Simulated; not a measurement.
# The substitutional impurity Cl_S in Y2S3 (Pnma) at charge 0, part 2 of 2

Aim: the structure, spin and electronic states of Cl_S in Y2S3 (Pnma) with charge 0. The model is a cell of 80 host atoms with 1 S taken out and 1 Cl put in.

Plane-wave PAW DFT, PBEsol; relaxation and single points of a defect supercell.

So far: Starting point; Relaxation, PBEsol.

## 3. Single point

Level of this step: plane-wave PAW DFT, PBEsol; single point of a neutral defect supercell on the structure relaxed with PBEsol.

This run also reports how far each state near the gap is spread, and the spin density at the nuclei.

q0_M1.point/input.yaml reads:

```yaml
crystal:
  checkpoint: "../q0_M1.relax.run"
  host: checkpoint
basis:
  ecutwfc: 420
  xc_grid: 2
hamiltonian:
  xc: pbesol
kpoints:
  mp_grid: { grid: [1, 1, 1] }
magnetization:
  spin_polarized: true
  initial_magnetization: 1
  spin_locking: { lock_magnetization: hard }
scf:
  occupations: { method: fixed }
  max_iter: 80
output:
  forces: true
  eigenvalues: true
  charged_corrections:
    epsilon: [8.76, 8.51, 9.09]
    static_epsilon: [17.61, 17.53, 18.94]
    defect_position: [0.453713, 0.4375, 0.373145]
  eigenstates: { localisation: true }
  populations: true
  efg: {}
  band_densities: [{ bands: [v1, v1] }, { bands: [c1, c1] }]
  write_density: true
  write_potential: true
  volumetric_format: npy
checkpoint:
  read: "../q0_M1.relax.run"
  write: "../q0_M1.point.run"
  compress: false
  write_wavefunctions: false
  write_every: 100000
```

Started as:

```sh
$ dft run input.yaml --threads 4 --pin off --max-ram 6594MiB --backend cpu --events-out ev --progress --plain --runs-dir out
```

Numbers of over 12 decimals in the logs are rounded to 6 here.

The log of the run:

```text
[...]
crystal.checkpoint: the structure is that of <dir>, a `relax` run, at its step 5: its result, under pbesol at a charge of 0 e; 80 atoms read, 0 with a starting moment; crystal.structure_sha256 for this input is
Y: output.efg is read without spin–orbit coupling, which moves field gradients at and beside such atoms by some per cent and up to a factor of two; PAW files take it under magnetization.noncollinear and magnetization.spin_orbit
[...]
Crystal: 80 atoms, lattice volume = 1659.791 Å³
Basis set: ecut = 420 eV, 32499 PW (Γ), exchange–correlation on 144×216×144 points (8 copies of the dense FFT grid, shifted against one another)
Bands: 401, of which v1, the nominal top of the filled ones, is band 321 counted from 1 (320 counted from 0)
Symmetry: 1 space group operations
[...]
k-points: 1
[...]
Stability of the state it starts from, as read at its close in the collinear treatment: not read negative (Ritz values of 1 − χ₀K, real part plus size of imaginary part, from 1.1 to 2.1, by its mixing steps under no symmetry); [...]
Starting moments: Σ|m| = 1 μB on 80 of 80 sites; this step starts from the density that it was given
[...]
SCF iter   1: F=—  HF=-164267.198255 eV  |F-HF|=—  |Δ(HF+E_count)|=         —  Δρ=3.51e-7 (↑3.51e-7 ↓3.50e-7)  dr2=1.72e-8  dr2_m=8.18e-12  M=1.000 μB ∫|m|=1.162 μB  β_m=0.30  ethr=8.48e-12  ⟨swp⟩=4.0  Hψ=1966  notcnv=0
[...]
SCF iter   2: F=-164267.198255 eV  HF=-164267.198255 eV  |F-HF|=1.22e-9  |Δ(HF+E_count)|=  1.16e-10  Δρ=2.64e-7 (↑2.64e-7 ↓2.64e-7)  dr2=8.15e-9  dr2_m=3.49e-12  M=1.000 μB ∫|m|=1.162 μB  ethr=2.69e-12  ⟨swp⟩=6.0  Hψ=3139  notcnv=0
SCF 1 converged in 2 iterations: F = -164267.198255 eV  dr2 = 8.15e-9
[...]
SCF converged after 2 iterations
[...]
Magnetization: 1.0000 μB (321.0000 up, 320.0000 down)
Absolute magnetization: 1.1645 μB (∫|ρ↑−ρ↓|, with the PAW one-centre terms)
[...]
Per-site moments (μB) at R_I (Å): [(0.00971181, 1.117030), (0.0093109, 1.116902), (0.00939494, 1.118951), [... 77 left out ...]
Free energy (F): -164267.198255 eV
[...]
Internal energy: -164267.198255 eV  (E = F + TS)
E sigma→0 (E₀):  -164267.198255 eV
Fermi energy:    9.643951 (↑ 9.643951, ↓ 9.188629) eV
[...]
--- Forces (eV/Å), atoms counted from 1 ---
  atom   1  Y      0.00162306    -0.00479793     0.00164937
  atom   2  Y      0.00378008    -0.00534990     0.00129732
  [... 18 atoms left out ...]
  atom  21  Y      0.00349427     0.00189565    -0.00019359
  [... 3 atoms left out ...]
  atom  25  Y      0.00149653     0.00513547     0.00241889
  [... 1 atom left out ...]
  atom  27  Y     -0.00385502     0.00037022     0.00314144
  [... 1 atom left out ...]
  atom  29  S     -0.00017037    -0.00163642    -0.00050098
  [... 1 atom left out ...]
  atom  31  Cl    -0.00579733    -0.00291960    -0.00182098
  [... 5 atoms left out ...]
  atom  37  S      0.00011339    -0.00001740    -0.00054148
  [... 3 atoms left out ...]
  atom  41  Y      0.00458033     0.00311619    -0.00022837
  [... 5 atoms left out ...]
  atom  47  Y     -0.00317821     0.00395562     0.00089184
  [... 1 atom left out ...]
  atom  49  S     -0.00029850    -0.00290238    -0.00205055
  [... 7 atoms left out ...]
  atom  57  S      0.00275587    -0.00247306     0.00057290
  [... 23 atoms left out ...]
  max |Σ_I F_I| component: 3.00e-5 eV/Å
--- PAW observables at the nuclei: V_zz in 10²¹ V/m², potentials from the cell's mean, atoms counted from 1 ---
  [... 40 lines on atoms farther from the defect left out ...]
  atom  21  Y  V_zz =    +6.255754   η = 0.4077   by run symmetry: allowed
            electrostatic potential = -5715.008485 V   contact ρ = 443146.326074 e/Å³   contact ρ_s (e/Å³): all electrons -0.011705, valence -0.011185
  [... 6 lines on atoms farther from the defect left out ...]
  atom  25  Y  V_zz =    -5.163437   η = 0.9649   by run symmetry: allowed
[...]
atom  27  Y  V_zz =    +4.504727   η = 0.6073   by run symmetry: allowed
[...]
atom  29  S  V_zz =    -1.774634   η = 0.4233   by run symmetry: allowed
[...]
atom  31  Cl V_zz =    -3.917603   η = 0.1491   by run symmetry: allowed
[...]
atom  37  S  V_zz =    +2.289401   η = 0.2857   by run symmetry: allowed
[...]
atom  41  Y  V_zz =    +6.261006   η = 0.4050   by run symmetry: allowed
[...]
atom  47  Y  V_zz =    +4.501183   η = 0.6094   by run symmetry: allowed
[...]
atom  49  S  V_zz =    -1.776046   η = 0.4224   by run symmetry: allowed
[...]
atom  57  S  V_zz =    +2.283527   η = 0.2875   by run symmetry: allowed
[...]
--- Band table (eV) ---
[...]
--- Löwdin populations: 80 sites ---
  site symbol       q [e]    m [muB]
     0      Y     10.4354     0.0301
     1      Y     10.4373     0.0289
  [... 18 atoms left out ...]
    20      Y     10.4281     0.0268
  [... 3 atoms left out ...]
    24      Y     10.3690     0.0309
  [... 1 atom left out ...]
    26      Y     10.3537     0.0299
  [... 1 atom left out ...]
    28      S      6.3660    -0.0023
  [... 1 atom left out ...]
    30     Cl      7.1569    -0.0009
  [... 5 atoms left out ...]
    36      S      6.4097    -0.0019
  [... 3 atoms left out ...]
    40      Y     10.4282     0.0267
  [... 5 atoms left out ...]
    46      Y     10.3538     0.0298
  [... 1 atom left out ...]
    48      S      6.3662    -0.0023
  [... 7 atoms left out ...]
    56      S      6.4096    -0.0019
  [... 23 atoms left out ...]
  spilling = 0.003962 (of n_electrons = 641.000000)
--- Band densities, each state counted as filled ---
  window                                       electrons  max residual (eV)  cut levels
  bands: [v1, v1]                    1.000000 + 1.000000             3.6e-6           0
  bands: [c1, c1]                    1.000000 + 1.000000             1.5e-4           0
```

The job ended after 44 s (4 threads of Arm Neoverse V1, shared host; peak memory 3.4 GiB).

From eigenstates.tsv, first k-point; energies on the run's zero. The participation number counts the atoms that a state is spread over, of 80; bands count from 0.

| spin | band | energy (eV) | occupation | participation | largest share on | share |
| --- | --- | --- | --- | --- | --- | --- |
| down | 314 | 8.661 | 1.00 | 48.5 | S34 | 0.04 |
| down | 315 | 8.723 | 1.00 | 37.2 | S78 | 0.05 |
| down | 316 | 8.848 | 1.00 | 37.7 | S33 | 0.06 |
| down | 317 | 8.856 | 1.00 | 41.6 | S14 | 0.05 |
| down | 318 | 8.907 | 1.00 | 43.6 | S71 | 0.04 |
| down | 319 | 9.189 | 1.00 | 54.5 | S73 | 0.03 |
| down | 320 | 9.691 | 0.00 | 69.1 | Y26 | 0.02 |
| down | 321 | 10.798 | 0.00 | 59.0 | Y6 | 0.03 |
| down | 322 | 10.811 | 0.00 | 51.8 | Y25 | 0.04 |
| down | 323 | 10.836 | 0.00 | 55.1 | Y26 | 0.03 |
| down | 324 | 11.127 | 0.00 | 54.9 | Y24 | 0.04 |
| up | 315 | 8.721 | 1.00 | 37.2 | S78 | 0.05 |
| up | 316 | 8.844 | 1.00 | 37.7 | S33 | 0.06 |
| up | 317 | 8.852 | 1.00 | 41.7 | S14 | 0.05 |
| up | 318 | 8.905 | 1.00 | 43.6 | S71 | 0.04 |
| up | 319 | 9.183 | 1.00 | 54.6 | S73 | 0.03 |
| up | 320 | 9.644 | 1.00 | 69.2 | Y26 | 0.02 |
| up | 321 | 10.764 | 0.00 | 59.1 | Y6 | 0.03 |
| up | 322 | 10.777 | 0.00 | 46.2 | Y25 | 0.05 |
| up | 323 | 10.796 | 0.00 | 48.3 | Y26 | 0.04 |
| up | 324 | 11.087 | 0.00 | 55.0 | Y24 | 0.04 |
| up | 325 | 11.223 | 0.00 | 44.3 | Y24 | 0.05 |

Under PBEsol at the zone centre alone, the highest filled state is spin up, spread over 69 of 80 atoms, and the lowest empty one, 0.05 eV above it, is spin down, spread over 69 of 80 atoms.

Löwdin populations of the atoms near the centre, and their excess over far atoms of the same element, which can also hold differences between inequivalent host sites (the log counts sites from 0):

| atom | distance from the centre (Å) | electrons | excess |
| --- | --- | --- | --- |
| Cl31 | 0.01 | 7.157 | - |
| Y21 | 2.84 | 10.428 | 0.032 |
| Y41 | 2.84 | 10.428 | 0.032 |
| Y27 | 2.88 | 10.354 | -0.042 |
| Y47 | 2.88 | 10.354 | -0.042 |
| Y25 | 2.95 | 10.369 | -0.027 |
| S29 | 3.34 | 6.366 | 0.009 |
| S49 | 3.34 | 6.366 | 0.009 |

The atoms' spheres hold 0.36 of the 1 μB, none over 0.02 μB.

Isotropic hyperfine couplings from the contact spin densities (Fermi contact term with core polarisation, no dipolar part), the largest:

| atom | isotope | distance from the centre (Å) | contact spin density (e/Å³) | A (MHz) |
| --- | --- | --- | --- | --- |
| S38 | 33S | 3.51 | 0.0253 | 1.3 |
| S58 | 33S | 3.51 | 0.0252 | 1.3 |
| S40 | 33S | 5.52 | 0.0246 | 1.3 |
| S39 | 33S | 3.79 | 0.0245 | 1.2 |
| S20 | 33S | 6.72 | 0.0215 | 1.1 |
| S60 | 33S | 6.72 | 0.0215 | 1.1 |
| S32 | 33S | 5.84 | -0.0212 | -1.1 |
| S30 | 33S | 6.96 | -0.0209 | -1.1 |
| S50 | 33S | 6.96 | -0.0208 | -1.1 |
| S10 | 33S | 8.82 | -0.0205 | -1.0 |

Valence density in the ac plane at fractional y = 0.437, through the centre, with atoms of Y and Cl and S within 0.45 Å of it. It is the smooth field of the valence electrons, not physical close to the nuclei.

Ten even steps from '_' (0.0 e/Å³) to '@' (3.5 e/Å³), each cell a mean:
```
______..++@@@@**::________________..::....__________________
________..----::____________________________________________
__________________________..--==--..______........__________
__________________________--%%@@@@==..__..::::::::::________
________________..______..==@@@@@@++..__..::::__::::..______
==--..______..::::::..____::**##**::____..::::::--::..__..::
@@@@++..__..::::..::::..____......________....::....____--%%
@@@@**..__..::::..::::..________________________________==@@
##**--______..::::::..__________________________________::++
::....________......____________________::::..____________..
____......____________________________--##%%**::____________
__..::::::..________________________..**@@@@@@==____________
__..::::::::..__________......______..==%%@@##--____________
__::::....::..________..--====--..____..::--::______________
__..::::::::..________::==::::==::__________________________
____......____________::==----==..__________________________
________________________::----::____________________________
____________________________________________________________
..____________________________________________________......
::..________________________________________________..::::::
--..______________________________..::....__________::::....
::..____..::::..________________..::::::::..________..::::::
..____..==##%%++..______________::::....::..________....::::
______::##@@@@%%--______________..::::::::..________________
```
Columns run along a (10.5 Å), rows up along c (10.3 Å). Atoms in or near the plane, at fractional coordinates: Y at (0.51, 0.81), Y at (0.01, 0.69), Y at (0.70, 0.51), Y at (0.19, 0.01), Cl at (0.45, 0.37), S at (0.95, 0.13), S at (0.62, 0.06), S at (0.12, 0.45), S at (0.28, 0.69), S at (0.77, 0.80).

Electrostatic potential energy in the ac plane at fractional y = 0.437, through the centre, with atoms of Y and Cl and S within 0.45 Å of it. With pseudopotentials it is smooth inside the atoms' cores, unlike the true potential.

Ten even steps from '_' (-46 eV) to '@' (14 eV), each cell a mean:
```
@@@@%%**::____..++%%@@@@@@@@@@@@@@%%####%%@@@@@@@@@@@@@@@@@@
@@@@@@%%**====++##%%@@@@@@%%%%##%%%%@@@@@@@@@@@@@@@@@@@@@@@@
@@@@@@@@%%%%%%%%@@@@@@@@%%**==--==**%%@@@@%%######@@@@@@@@@@
@@@@@@@@@@@@@@@@@@@@@@@@##--______--##%%%%**------**@@@@@@@@
%%%%%%@@@@@@@@@@@@@@@@@@##::______::##%%%%==--==--++%%@@%%%%
--==**%%@@@@%%**==**%%%%%%++::__..==##@@%%**------**%%%%##==
____::**%%%%++------++%%@@%%##****%%%%@@@@%%##**##%%@@##==__
____::**%%%%++--==--++%%@@@@@@%%%%@@@@@@@@@@@@@@@@@@@@##--__
__..==##@@@@##++====##@@@@@@@@@@@@@@@@%%%%%%%%@@@@@@@@%%++::
++**##%%@@@@@@%%%%%%@@@@@@@@@@@@@@@@%%##++++**##%%@@@@%%%%**
%%%%%%%%%%@@@@@@@@@@@@@@@@@@@@@@@@%%##--..__..++%%@@@@@@@@%%
@@%%**==++##%%@@@@@@@@@@@@@@@@@@@@%%**..______--##%%@@@@@@@@
@@##--------##@@@@@@@@@@%%%%%%%%@@%%##--____..==##@@@@@@@@@@
@@##--------##@@@@@@@@%%++::--**%%@@%%**====++##%%@@@@@@@@@@
@@%%**====**%%@@@@@@@@##::____::##@@@@%%%%%%%%@@@@@@@@@@@@@@
@@@@@@%%%%@@@@@@@@@@@@##::____--%%@@@@@@@@@@@@@@@@@@@@@@@@@@
@@@@@@@@@@@@@@@@@@@@@@@@##++++##@@@@@@@@@@@@@@@@@@@@@@@@@@@@
@@@@@@@@@@@@@@@@@@@@@@@@@@%%%%@@@@@@@@@@@@@@@@@@@@@@@@@@@@@@
%%@@@@@@@@@@@@@@@@@@@@@@@@@@@@@@@@@@@@@@@@@@@@@@@@@@@@%%##%%
**%%@@@@@@@@@@@@@@@@@@@@@@@@@@@@@@@@@@@@@@@@@@@@@@@@%%++----
--##@@@@@@%%%%@@@@@@@@@@@@@@@@@@@@##****%%@@@@@@@@@@**--==--
==%%@@%%##++++**%%@@@@@@@@@@@@@@##==----==%%@@@@@@@@##------
##@@%%**--____::**%%@@@@@@@@@@@@**--==----##@@@@@@@@%%##++**
@@@@%%++________==%%@@@@@@@@@@@@%%==----++%%@@@@@@@@@@@@@@@@
```
Columns run along a (10.5 Å; values clipped at the 3rd and 97th percentile), rows up along c (10.3 Å). Atoms in or near the plane, at fractional coordinates: Y at (0.51, 0.81), Y at (0.01, 0.69), Y at (0.70, 0.51), Y at (0.19, 0.01), Cl at (0.45, 0.37), S at (0.95, 0.13), S at (0.62, 0.06), S at (0.12, 0.45), S at (0.28, 0.69), S at (0.77, 0.80).

From the caveats of place-levels on the PBEsol run of this state at the zone centre alone, each cut to its opening words:

- charge 0 (1 μB): its only k-point is the zone centre, where a defect's energies can be off by tenths of an eV or more
- charge 0 (1 μB): flagged: stability check not made

## 4. Results

```json
{
  "charge": "0",
  "total moment": "1.00 μB, locked in the input",
  "energy gained in the first finished relaxation of this state as set up": "1.31 eV, from the randomly displaced start",
  "largest displacement from the ideal sites": "0.14 Å",
  "neighbours of Cl31": "Y 2.83, Y 2.83, Y 2.88, Y 2.88, Y 2.95, S 3.35, S 3.35 Å",
  "move of Cl31 off its site": "0.02 Å",
  "highest filled state at the first k-point": "spin up, spread over 69 of 80 atoms",
  "lowest empty state at the first k-point": "0.05 eV above it, spin down, spread over 69 of 80 atoms"
}
```

At charge 0 the cell relaxes by 1.31 eV from its start (a figure that depends in part on that start) in its first finished relaxation; after the last one (PBEsol) atoms stand up to 0.14 Å from the ideal sites; at the first k-point the highest filled state is spread over 69 of 80 atoms and the lowest empty one lies 0.05 eV above it. place-levels (PBEsol) holds charge 0 at 1 μB, and puts (+1/0) at 0.37 eV above the valence top, with a gap of 0.45 eV. The energy fell by 1.307 eV from the randomly displaced start; against the sites as typed, Y25 ends farthest off, by 0.14 Å, once the mean shift is taken out. Under PBEsol the spin or a carrier reads as spread out; as far as it is, those hyperfine couplings shrink as the cell grows and aren't those of a centre alone. Limits: sampling at the zone centre alone can move energies of charged and open-shell states by tenths of an eV or more in cells of this size; PBEsol makes the gap too small and tends to spread out bound carriers.

[Logs are printed without paths, hosts, clocks, repeated set-up lines and the standing remarks that a program may print on its own settings, such as how far it seeks lower states.]

[Hosts, paths, dates, database ids (printed as entryN), source tags and the programs' standing remarks are cut or masked in the printed files.]

[A defect's name tells the site on which it was built; relaxed atoms can leave that site.]

[For some hosts the program warned that the k-mesh of the response run may be too coarse for force constants and the static dielectric constant; such warnings are not shown here.]
